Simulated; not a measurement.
In doubt: masses and optical values from hybrid runs of this build are listed as unsure, which bears on the screening that GW takes from such a start.

Rows from a G0W0 calculation on CdIn2S4 (Cadmoindite) (G0W0 on HSE06, plane waves, PAW; 2×2×2 mesh, 1059 empty bands, screening to 130 eV), in eV. Spin-orbit coupling is left out.

```
row      Σx     Σc     Vxc     Z
  A  -19.30   2.01  -17.06  0.78
  B   -9.60  -4.09  -13.82  0.81
  C   -9.52  -4.00  -13.65  0.81
  D  -10.02  -3.98  -14.05  0.81
  E   -8.73  -3.65  -12.44  0.82
  F  -18.93   2.03  -16.66  0.78
```

**Question.** Which rows are filled states and which are empty ones, and how can one tell?

Filled: A and F. Empty: B, C, D and E. The sign of Σc tells: for a filled state bare exchange, which holds its interaction with itself, lies below Vxc (Σx − Vxc is -2.2 eV or lower here) and screening gives part back as a positive Σc. For an empty state Σx lies above Vxc (+3.7 eV or more) and the Coulomb hole leaves Σc negative.

Wall times in the study that this comes from, which may hold more runs than are used here (CdIn2S4, 14 atoms), all on 1 × NVIDIA H100 80GB HBM3 (shared by up to 6 runs) with 3 threads of AMD EPYC 7R13 (Zen 3), shared host:

| run | level | k-mesh | cutoff | empty bands | screening cutoff | frequencies | runs | wall time |
| --- | --- | --- | --- | --- | --- | --- | --- | --- |
| SCF and bands | LDA | 4×4×4 | 420 eV | – | – | – | 1 | 11 s |
| G0W0 | LDA | 2×2×2 | 420 eV to 710 eV | 174 to 1569 | 39 eV to 169 eV | contour deformation; plasmon pole | 6 | 11 to 35 s each |
| SCF and bands | HSE06 | 2×2×2 | 420 eV | – | – | – | 1 | 35 s |
| SCF and bands | r2SCAN | 4×4×4 | 500 eV | – | – | – | 1 | 11 s |
| SCF and bands | LDA, spin-orbit | 4×4×4 | 420 eV | – | – | – | 1 | 9.1 s |
| G0W0 | HSE06 | 2×2×2 | 420 eV | 1059 | 130 eV | contour deformation | 1 | 87 s |
| SCF and optical response | LDA | 4×4×4 | 420 eV | – | – | – | 1 | 40 s |
| dielectric response | LDA | 4×4×4 | 420 eV | – | – | – | 1 | 71 s |
| G0W0 (altered settings) | LDA | 2×2×2 | 1387.8 eV | 332 | 100 eV | contour deformation | 1 | 22 s |
| SCF and bands | PBE0 | 2×2×2 | 420 eV | – | – | – | 1 | 32 s |
| G0W0 | PBE0 | 2×2×2 | 420 eV | 1059 | 130 eV | contour deformation | 1 | 91 s |

[Paths, hosts, dates, memory and timing lines, banners, echoed tables and standing remarks are left out of the program output.]

[Logs are printed without paths, hosts, clocks, repeated set-up lines and the standing remarks that a program may print on its own settings, such as how far it seeks lower states.]

[Runs of the session that timed out or met a known fault of the program may be left out.]

[Cells called generated may have been cut or substituted from an entry of the Crystallography Open Database or the Materials Project.]

[Hosts, paths, dates, database ids (printed as entryN), source tags and the programs' standing remarks are cut or masked in the printed files.]
